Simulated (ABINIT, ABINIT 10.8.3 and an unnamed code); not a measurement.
**Excitons of KCdF3 (Pm-3m): kernels and approximations**

Aim: the absorption spectrum of KCdF3 (Pm-3m) with electron-hole interaction, and what each part of the kernel does.

Program: ABINIT 10.8.3 and the unnamed code. Level of theory: LDA and many-body steps on it, plane waves. Results are calculated unless marked as measured.

Report form: the programs' logs are mostly left out.

### 1. Starting point

The structure is cubic, space group Pm-3m (No. 221). The conventional cell has a = 4.382 Å, b = 4.382 Å, c = 4.382 Å, α = 90.00°, β = 90.00°, γ = 90.00°. Nearest to K lie 12 F at 3.10 Å. Nearest to Cd lie 6 F at 2.19 Å. Nearest to F lie 2 Cd at 2.19 Å and 4 K at 3.10 Å. Farther neighbours and most contacts between anions are not listed.

The cell and positions are those that the Materials Project relaxed with its own functionals (PBE, PBE+U or r2SCAN), kept fixed.

### 2. Empty states on the mesh, 2×2×2 mesh, 72 bands

This step: ABINIT 10.8.3; DFT, LDA, plane waves, norm-conserving pseudopotentials.

The sums over transitions need many empty states on a uniform mesh; this step solves for them.

Contents of run.abi:

```
acell 3*1.0 Angstrom
rprim 
  4.382089020000 0.000000000000 0.000000000000
  0.000000000000 4.382089020000 0.000000000000
  0.000000000000 0.000000000000 4.382089020000
ntypat 3
znucl 19 48 9
natom 5
typat 1 2 3 3 3
xred 
  0.000000000000 0.000000000000 0.000000000000
  0.500000000000 0.500000000000 0.500000000000
  0.000000000000 0.500000000000 0.500000000000
  0.500000000000 0.000000000000 0.500000000000
  0.500000000000 0.500000000000 0.000000000000
pp_dirpath "pseudos"
pseudos "K.upf, Cd.upf, F.upf"
ecut 47
ngkpt 2 2 2
nshiftk 1
shiftk 0 0 0
kptopt 1
chksymbreak 0
iscf -2
irdden 1
istwfk *1
nband 72
nbdbuf 6
tolwfr 1e-09
nstep 60
prtvol 0
indata_prefix "in"
outdata_prefix "out"
tmpdata_prefix "tmp"
```

Run with:

```
$ OMP_NUM_THREADS=1 mpirun -n 4 abinit run.abi > log
```

4 MPI ranks of Arm Neoverse V2, shared host.

This step gave:

```yaml
gap: 2.829 eV
k_of_the_valence_top: 0.5, 0.5, 0.5
k_of_the_conduction_bottom: 0, 0, 0
least_direct_gap: 4.618 eV
k_points_computed: 4
lowest_point_of_the_top_converged_band_above_the_valence_top: 33.27 eV
```

On this mesh the gap is 2.829 eV.

The density comes from a self-consistent run that is not shown.

### 3. Screening, 2×2×2 mesh, 66 bands, screening to 98 eV

The RPA dielectric matrix is built and inverted for each q.

This step: RPA screening on LDA, plane waves, norm-conserving pseudopotentials.

Changes to run.abi since step 2:

```diff
@@ -23,10 +23,11 @@
 chksymbreak 0
-iscf -2
-irdden 1
 istwfk *1
-nband 72
-nbdbuf 6
-tolwfr 1e-09
-nstep 60
-prtvol 0
+occopt 1
+irdwfk 1
+optdriver 3
+nband 66
+ecuteps 3.6
+inclvkb 2
+awtr 1
+symchi 1
 indata_prefix "in"
```

This step gave:

- ε∞ with local fields, on this mesh, along the program's q direction: 2.282
- the same without local fields: 2.403
- plasma frequency: 28.62 eV
- plane waves in the screening matrix: 179

Local fields lower ε∞ by 5 %. On a Γ-centred mesh this coarse the value itself is usually too large, while a short band sum pulls it down.

### 4. Self-energy, 2×2×2 mesh, 66 bands, screening to 98 eV

The self-energy is evaluated for the states that the input lists, and the levels follow from it, in one-shot runs by the linearised quasiparticle equation.

This step: G0W0 on LDA, plane waves, norm-conserving pseudopotentials.

Changes to run.abi since step 3:

```diff
@@ -26,8 +26,17 @@
 irdwfk 1
-optdriver 3
+optdriver 4
 nband 66
+gwcalctyp 0
+ecutsigx 47
+symsigma 1
+nkptgw 2
+kptgw 
+  0.5000000000 0.5000000000 0.5000000000
+  0.0000000000 0.0000000000 0.0000000000
+bdgw 
+  24 28
+  23 28
 ecuteps 3.6
-inclvkb 2
-awtr 1
-symchi 1
+irdscr 1
+ppmodel 1
 indata_prefix "in"
```

Numbers from this step:

* G0W0 gap on the points computed: 6.513 eV
* starting gap on the mesh: 2.829 eV
* k of the valence top: 0.5, 0.5, 0.5
* k of the conduction bottom: 0, 0, 0
* least direct G0W0 gap on the computed points: 8.494 eV

The gap on the mesh goes from 2.83 eV to 6.51 eV, a correction of +3.68 eV.

The gap opens by 3.684 eV; the next steps shift the empty bands rigidly by 3.684 eV. The least direct G0W0 gap is 8.494 eV, so this shift leaves the direct transitions −0.19 eV off.

### 5. Excitons

Light makes an electron and a hole together. The Bethe-Salpeter equation adds their screened attraction and their exchange, in a window of bands around the gap.

This step: Bethe-Salpeter equation on LDA with a scissors shift, plane waves, norm-conserving pseudopotentials.

Changes to run.abi since step 4:

```diff
@@ -26,17 +26,17 @@
 irdwfk 1
-optdriver 4
-nband 66
-gwcalctyp 0
-ecutsigx 47
-symsigma 1
-nkptgw 2
-kptgw 
-  0.5000000000 0.5000000000 0.5000000000
-  0.0000000000 0.0000000000 0.0000000000
-bdgw 
-  24 28
-  23 28
+optdriver 99
+bs_calctype 1
+mbpt_sciss 3.684 eV
+bs_loband 15
+nband 28
+bs_exchange_term 1
+bs_coulomb_term 11
+bs_coupling 0
+bs_algorithm 1
+bs_freq_mesh 0 14 0.1 eV
+zcut 0.15 eV
 ecuteps 3.6
+ecutwfn 23.5
+inclvkb 2
 irdscr 1
-ppmodel 1
 indata_prefix "in"
```

This step gave:

- direct gap of the transition levels: 8.302 eV
- transitions in the window: 264
- first strong exciton (over a fiftieth of the strongest listed): 6.348 eV
- lowest state: 6.348 eV
- binding of the lowest state below the direct gap: 1.954 eV
- Coulomb term of one mesh cell: 2.045 eV

The binding is 0.96 times the screened Coulomb term of one mesh cell (2.04 eV), so it is not shown settled.

The lowest state lies at 6.348 eV, 1.954 eV under the direct gap.

Lines within 3 meV are set at the lowest of them, and the highest group, which the list may cut short, is left out. Exciton lines, with heights relative to the strongest:

```tsv
position (eV)	lines merged	oscillator strength, relative
6.348	3	100
6.389	3	0.0
8.071	3	30
8.556	3	0.0
8.579	3	0.0
```

The ε₂ has structure finer than the step of the table below, so its rows give means over 0.25 eV, whole bins alone (the curve runs from 0 to 13.9 eV). Peaks (eV: height): BSE 6.300: 4.22, 8.100: 1.49, 8.900: 3.70, 10.700: 1.39; no electron-hole interaction 8.300: 2.97, 10.000: 0.677, 11.200: 2.03, 12.100: 2.76, 12.600: 2.40, 13.600: 1.98; Kohn-Sham, no shift 4.600: 2.92, 6.400: 0.670, 7.500: 2.05, 8.400: 2.82, 8.900: 2.44, 9.900: 2.02.

Mean over the three Cartesian directions of q; broadening 0.15 eV; transition window only. Limits: finite bands, cutoff and mesh; d shell near the gap, gap tends to lie low; no spin-orbit coupling; coarse k mesh; exciton not shown settled in the k mesh. ε₂ against photon energy; means over each step:

```tsv
photon energy (eV)	BSE	no electron-hole interaction	Kohn-Sham, no shift
0.25	6.7e-4	2.5e-4	0.00116
0.50	0.00139	5.3e-4	0.00233
0.75	0.00207	8.5e-4	0.00357
1.00	0.00280	0.0011	0.00493
1.25	0.00364	0.00140	0.00642
1.50	0.00447	0.00171	0.00813
1.75	0.0054	0.00203	0.0101
2.00	0.00643	0.00237	0.0125
2.25	0.00756	0.00270	0.0155
2.50	0.00891	0.00310	0.0194
2.75	0.0104	0.00352	0.0246
3.00	0.0122	0.00400	0.0321
3.25	0.0144	0.00450	0.0435
3.50	0.0170	0.00501	0.0627
3.75	0.0204	0.00564	0.0994
4.00	0.0247	0.00631	0.188
4.25	0.0304	0.00710	0.498
4.50	0.0383	0.00801	1.85
4.75	0.0498	0.00906	1.76
5.00	0.0680	0.0103	0.481
5.25	0.0988	0.0119	0.204
5.50	0.160	0.0137	0.137
5.75	0.309	0.0160	0.132
6.00	0.869	0.0191	0.199
6.25	3.12	0.0230	0.500
6.50	2.53	0.0286	0.476
6.75	0.682	0.0368	0.334
7.00	0.305	0.0496	0.702
7.25	0.214	0.0719	1.74
7.50	0.228	0.117	1.82
7.75	0.418	0.234	0.890
8.00	1.14	0.717	0.762
8.25	0.898	2.22	1.91
8.50	0.729	1.28	2.13
8.75	2.07	0.361	1.97
9.00	2.73	0.179	1.75
9.25	1.26	0.132	0.683
9.50	0.531	0.140	0.613
9.75	0.496	0.248	1.42
10.00	1.00	0.572	1.59
10.25	0.875	0.401	0.836
10.50	1.13	0.371	0.562
10.75	1.18	0.956	0.216
11.00	0.642	1.88	0.112
11.25	0.479	1.62	0.0793
11.50	0.619	0.746	0.0713
11.75	0.804	0.922	0.0554
12.00	0.416	2.25	0.0457
12.25	0.361	1.90	0.0484
12.50	0.257	2.13	0.0751
12.75	0.104	1.39	0.188
13.00	0.0741	0.599	0.273
13.25	0.101	0.719	0.153
13.50	0.0838	1.66	0.228
13.75	0.0479	1.36	0.263
```

### 6. Triplet (no exchange term)

Changes to run.abi since step 5:

```diff
@@ -29,5 +29,5 @@
 mbpt_sciss 3.684 eV
-bs_loband 15
-nband 28
-bs_exchange_term 1
+bs_loband 18
+nband 27
+bs_exchange_term 0
 bs_coulomb_term 11
@@ -35,3 +35,3 @@
 bs_algorithm 1
-bs_freq_mesh 0 14 0.1 eV
+bs_freq_mesh 0 12 0.1 eV
 zcut 0.15 eV
```

Hardware: 4 MPI ranks.

The lowest triplet lies at 6.317 eV; without spin-orbit coupling triplets are dark, so no spectrum is read.

### 7. Beyond Tamm-Dancoff

Changes to run.abi since step 6:

```diff
@@ -31,5 +31,5 @@
 nband 27
-bs_exchange_term 0
+bs_exchange_term 1
 bs_coulomb_term 11
-bs_coupling 0
+bs_coupling 1
 bs_algorithm 1
```

Hardware: 4 MPI ranks.

This step gave:

```yaml
direct_gap_of_the_transition_levels: 8.302 eV
transitions_in_the_window: 128
lowest_state: 6.37 eV
binding_of_the_lowest_state_below_the_direct_gap: 1.932 eV
coulomb_term_of_one_mesh_cell: 2.045 eV
```

The binding is 0.94 times the screened Coulomb term of one mesh cell (2.04 eV), so it is not shown settled.

The lowest state lies at 6.370 eV, 1.932 eV under the direct gap.

The ε₂ has structure finer than the step of the table below, so its rows give means over 0.25 eV, whole bins alone (the curve runs from 0 to 11.9 eV). Peaks (eV: height): BSE 6.400: 3.91, 9.000: 2.36, 10.100: 1.04; no electron-hole interaction 8.300: 2.96, 11.000: 1.75; Kohn-Sham, no shift 4.600: 2.92, 7.300: 1.81, 8.400: 1.74, 8.900: 1.58, 9.900: 0.832.

Mean over the three Cartesian directions of q; broadening 0.15 eV; transition window only. Limits: finite bands, cutoff and mesh; d shell near the gap, gap tends to lie low; no spin-orbit coupling; coarse k mesh; exciton not shown settled in the k mesh. ε₂ against photon energy; means over each step:

```tsv
photon energy (eV)	BSE	no electron-hole interaction	Kohn-Sham, no shift
0.25	5.0e-4	2.4e-4	0.001
0.50	0.00102	4.0e-4	0.00202
0.75	0.00160	6.5e-4	0.00311
1.00	0.00216	9.0e-4	0.00430
1.25	0.00275	0.00115	0.00562
1.50	0.00341	0.00140	0.00714
1.75	0.00413	0.00165	0.00893
2.00	0.00492	0.00190	0.0111
2.25	0.00582	0.00220	0.0139
2.50	0.00684	0.00252	0.0175
2.75	0.00803	0.00286	0.0224
3.00	0.00947	0.00323	0.0296
3.25	0.0112	0.00365	0.0406
3.50	0.0133	0.00410	0.0594
3.75	0.0160	0.00464	0.0957
4.00	0.0195	0.00523	0.184
4.25	0.0241	0.00594	0.493
4.50	0.0306	0.00672	1.85
4.75	0.0401	0.00767	1.76
5.00	0.0551	0.00878	0.473
5.25	0.0807	0.0101	0.193
5.50	0.131	0.0118	0.122
5.75	0.252	0.0140	0.108
6.00	0.692	0.0168	0.149
6.25	2.58	0.0206	0.351
6.50	2.41	0.0258	0.342
6.75	0.639	0.0337	0.269
7.00	0.260	0.0462	0.626
7.25	0.158	0.0680	1.55
7.50	0.134	0.113	1.38
7.75	0.173	0.229	0.639
8.00	0.405	0.711	0.538
8.25	0.475	2.22	1.29
8.50	0.372	1.27	1.30
8.75	0.941	0.351	1.22
9.00	1.97	0.167	1.12
9.25	1.21	0.115	0.415
9.50	0.526	0.113	0.319
9.75	0.358	0.182	0.638
10.00	0.730	0.400	0.620
10.25	0.765	0.295	0.297
10.50	0.687	0.309	0.187
10.75	0.749	0.867	0.0821
11.00	0.413	1.63	0.0470
11.25	0.265	1.19	0.0344
11.50	0.223	0.533	0.0298
11.75	0.382	0.651	0.0224
```

### 8. Dielectric constant by perturbation theory

This step: unnamed code; DFT, LDA, linear response to an electric field, plane waves, PAW.

The response to a uniform field gives ε∞, a yardstick for the screening that GW builds on its mesh.

Contents of input.yaml:

```yaml
crystal:
  lattice:
    - [4.38208902, 0.0, 0.0]
    - [0.0, 4.38208902, 0.0]
    - [0.0, 0.0, 4.38208902]
  atoms:
    - { symbol: K, position: [0.0, 0.0, 0.0] }
    - { symbol: Cd, position: [0.5, 0.5, 0.5] }
    - { symbol: F, position: [0.0, 0.5, 0.5] }
    - { symbol: F, position: [0.5, 0.0, 0.5] }
    - { symbol: F, position: [0.5, 0.5, 0.0] }
kpoints:
  mp_grid: { grid: [6, 6, 6] }
hamiltonian:
  xc: lda
scf:
  occupations: { method: fixed }
dielectric: {}
```

Run with:

```
$ dft run input.yaml --threads 4 --pin off --max-ram 7372MiB --backend cpu --events-out ev --progress --plain --runs-dir out
```

Wall time 7.1 s (4 threads); peak memory 0.76 GiB.

The field response gives a mean ε∞ of 2.40, which the model screening below takes as its input.

### 9. Model screening

This step: ABINIT 10.8.3; Bethe-Salpeter equation on LDA with a scissors shift, plane waves, norm-conserving pseudopotentials.

Changes to run.abi since step 7:

```diff
@@ -29,9 +29,9 @@
 mbpt_sciss 3.684 eV
-bs_loband 18
-nband 27
+bs_loband 15
+nband 28
 bs_exchange_term 1
-bs_coulomb_term 11
-bs_coupling 1
-bs_algorithm 1
-bs_freq_mesh 0 12 0.1 eV
+bs_coulomb_term 21
+bs_coupling 0
+bs_algorithm 2
+bs_freq_mesh 0 14 0.1 eV
 zcut 0.15 eV
@@ -40,3 +40,6 @@
 inclvkb 2
-irdscr 1
+mdf_epsinf 2.4
+irdden 1
+bs_haydock_niter 300
+bs_haydock_tol -0.02 0
 indata_prefix "in"
```

Run with:

```
$ OMP_NUM_THREADS=1 mpirun -n 4 abinit run.abi > log
```

Numbers from this step:

```
direct gap of the transition levels : 8.302 eV
transitions in the window           : 264
Coulomb term of one mesh cell       : 1.947 eV
```

The ε₂ has structure finer than the step of the table below, so its rows give means over 0.25 eV, whole bins alone (the curve runs from 0 to 13.9 eV). Peaks (eV: height): BSE 6.400: 4.32, 8.200: 1.52, 9.000: 3.69, 10.700: 1.31, 11.800: 0.992; no electron-hole interaction 8.300: 2.97, 10.000: 0.677, 11.200: 2.03, 12.100: 2.76, 12.600: 2.40, 13.600: 1.98; Kohn-Sham, no shift 4.600: 2.92, 6.400: 0.670, 7.500: 2.05, 8.400: 2.82, 8.900: 2.44, 9.900: 2.02.

Mean over the three Cartesian directions of q; broadening 0.15 eV; transition window only. Limits: finite bands, cutoff and mesh; d shell near the gap, gap tends to lie low; no spin-orbit coupling; coarse k mesh; exciton not shown settled in the k mesh. The ε₂ by photon energy; means over each step:

```tsv
photon energy (eV)	BSE	no electron-hole interaction	Kohn-Sham, no shift
0.25	6.7e-4	2.5e-4	0.00116
0.50	0.00133	5.3e-4	0.00233
0.75	0.00200	8.5e-4	0.00357
1.00	0.0027	0.0011	0.00493
1.25	0.00347	0.00140	0.00642
1.50	0.0043	0.00171	0.00813
1.75	0.00519	0.00203	0.0101
2.00	0.00616	0.00237	0.0125
2.25	0.00727	0.00270	0.0155
2.50	0.00850	0.00310	0.0194
2.75	0.00992	0.00352	0.0246
3.00	0.0116	0.00400	0.0321
3.25	0.0136	0.00450	0.0435
3.50	0.0161	0.00501	0.0627
3.75	0.0191	0.00564	0.0994
4.00	0.0230	0.00631	0.188
4.25	0.0281	0.00710	0.498
4.50	0.0351	0.00801	1.85
4.75	0.0450	0.00906	1.76
5.00	0.0602	0.0103	0.481
5.25	0.0851	0.0119	0.204
5.50	0.132	0.0137	0.137
5.75	0.235	0.0160	0.132
6.00	0.556	0.0191	0.199
6.25	2.09	0.0230	0.500
6.50	3.44	0.0286	0.476
6.75	1.08	0.0368	0.334
7.00	0.388	0.0496	0.702
7.25	0.234	0.0719	1.74
7.50	0.213	0.117	1.82
7.75	0.309	0.234	0.890
8.00	0.850	0.717	0.762
8.25	1.18	2.22	1.91
8.50	0.676	1.28	2.13
8.75	1.37	0.361	1.97
9.00	2.98	0.179	1.75
9.25	1.64	0.132	0.683
9.50	0.663	0.140	0.613
9.75	0.427	0.248	1.42
10.00	0.729	0.572	1.59
10.25	1.01	0.401	0.836
10.50	0.959	0.371	0.562
10.75	1.24	0.956	0.216
11.00	0.812	1.88	0.112
11.25	0.514	1.62	0.0793
11.50	0.513	0.746	0.0713
11.75	0.858	0.922	0.0554
12.00	0.577	2.25	0.0457
12.25	0.354	1.90	0.0484
12.50	0.359	2.13	0.0751
12.75	0.144	1.39	0.188
13.00	0.0804	0.599	0.273
13.25	0.0903	0.719	0.153
13.50	0.106	1.66	0.228
13.75	0.0584	1.36	0.263
```

### 10. Empty states on the mesh, 4×4×4 mesh, 42 bands

This step: DFT, LDA, plane waves, norm-conserving pseudopotentials.

Changes to run.abi since step 9:

```diff
@@ -18,28 +18,15 @@
 ecut 47
-ngkpt 2 2 2
+ngkpt 4 4 4
 nshiftk 1
-shiftk 0 0 0
-kptopt 1
+shiftk 0.11 0.21 0.31
+kptopt 3
 chksymbreak 0
+iscf -2
+irdden 1
 istwfk *1
-occopt 1
-irdwfk 1
-optdriver 99
-bs_calctype 1
-mbpt_sciss 3.684 eV
-bs_loband 15
-nband 28
-bs_exchange_term 1
-bs_coulomb_term 21
-bs_coupling 0
-bs_algorithm 2
-bs_freq_mesh 0 14 0.1 eV
-zcut 0.15 eV
-ecuteps 3.6
-ecutwfn 23.5
-inclvkb 2
-mdf_epsinf 2.4
-irdden 1
-bs_haydock_niter 300
-bs_haydock_tol -0.02 0
+nband 42
+nbdbuf 4
+tolwfr 1e-09
+nstep 60
+prtvol 0
 indata_prefix "in"
```

This step gave:

```yaml
gap: 3.036 eV
k_of_the_valence_top: -0.4725, -0.4475, -0.4225
k_of_the_conduction_bottom: 0.0275, 0.0525, 0.0775
least_direct_gap: 4.749 eV
k_points_computed: 64
lowest_point_of_the_top_converged_band_above_the_valence_top: 13.27 eV
```

On this mesh the gap is 3.036 eV.

### 11. Denser, shifted k mesh (4×4×4)

This step: Bethe-Salpeter equation on LDA with a scissors shift, plane waves, norm-conserving pseudopotentials.

Changes to run.abi since step 10:

```diff
@@ -23,10 +23,23 @@
 chksymbreak 0
-iscf -2
+istwfk *1
+occopt 1
+irdwfk 1
+optdriver 99
+bs_calctype 1
+mbpt_sciss 3.684 eV
+bs_loband 13
+nband 28
+bs_exchange_term 1
+bs_coulomb_term 21
+bs_coupling 0
+bs_algorithm 2
+bs_freq_mesh 0 14 0.1 eV
+zcut 0.15 eV
+ecuteps 3
+ecutwfn 23.5
+inclvkb 2
+mdf_epsinf 2.4
 irdden 1
-istwfk *1
-nband 42
-nbdbuf 4
-tolwfr 1e-09
-nstep 60
-prtvol 0
+bs_haydock_niter 300
+bs_haydock_tol -0.02 0
 indata_prefix "in"
```

Hardware: 4 MPI ranks.

This step gave:

| Quantity | Value |
| --- | --- |
| direct gap of the transition levels | 8.434 eV |
| transitions in the window | 2496 |
| Coulomb term of one mesh cell | 0.9736 eV |

### 12. Empty states on the mesh, 4×4×4 mesh, 42 bands

This step: DFT, LDA, plane waves, norm-conserving pseudopotentials.

Changes to run.abi since step 11:

```diff
@@ -23,23 +23,10 @@
 chksymbreak 0
+iscf -2
+irdden 1
 istwfk *1
-occopt 1
-irdwfk 1
-optdriver 99
-bs_calctype 1
-mbpt_sciss 3.684 eV
-bs_loband 13
-nband 28
-bs_exchange_term 1
-bs_coulomb_term 21
-bs_coupling 0
-bs_algorithm 2
-bs_freq_mesh 0 14 0.1 eV
-zcut 0.15 eV
-ecuteps 3
-ecutwfn 23.5
-inclvkb 2
-mdf_epsinf 2.4
-irdden 1
-bs_haydock_niter 300
-bs_haydock_tol -0.02 0
+nband 42
+nbdbuf 4
+tolwfr 1e-09
+nstep 60
+prtvol 0
 indata_prefix "in"
```

This step gave:

| Item | Value |
| --- | --- |
| gap | 3.036 eV |
| k of the valence top | -0.4725, -0.4475, -0.4225 |
| k of the conduction bottom | 0.0275, 0.0525, 0.0775 |
| least direct gap | 4.749 eV |
| k points computed | 64 |
| lowest point of the top converged band, above the valence top | 13.27 eV |

On this mesh the gap is 3.036 eV.

[end of part 1 of 2]

[Paths, hosts, dates, memory and timing lines, banners, echoed tables and standing remarks are left out of the program output.]

[Logs are printed without paths, hosts, clocks, repeated set-up lines and the standing remarks that a program may print on its own settings, such as how far it seeks lower states.]

[Runs of the session that timed out or met a known fault of the program may be left out.]

[Hosts, paths, dates, database ids (printed as entryN), source tags and the programs' standing remarks are cut or masked in the printed files.]

[G0W0 gaps are taken among the corrected bands and points alone; a level outside them can change the order at an edge.]

[Where the unnamed code stands beside ABINIT at settings called matched, ABINIT's density can come from a denser mesh and the files from another edition; pairs whose starting gaps differed by over 0.03 eV were left out, so agreement reads better than it is.]
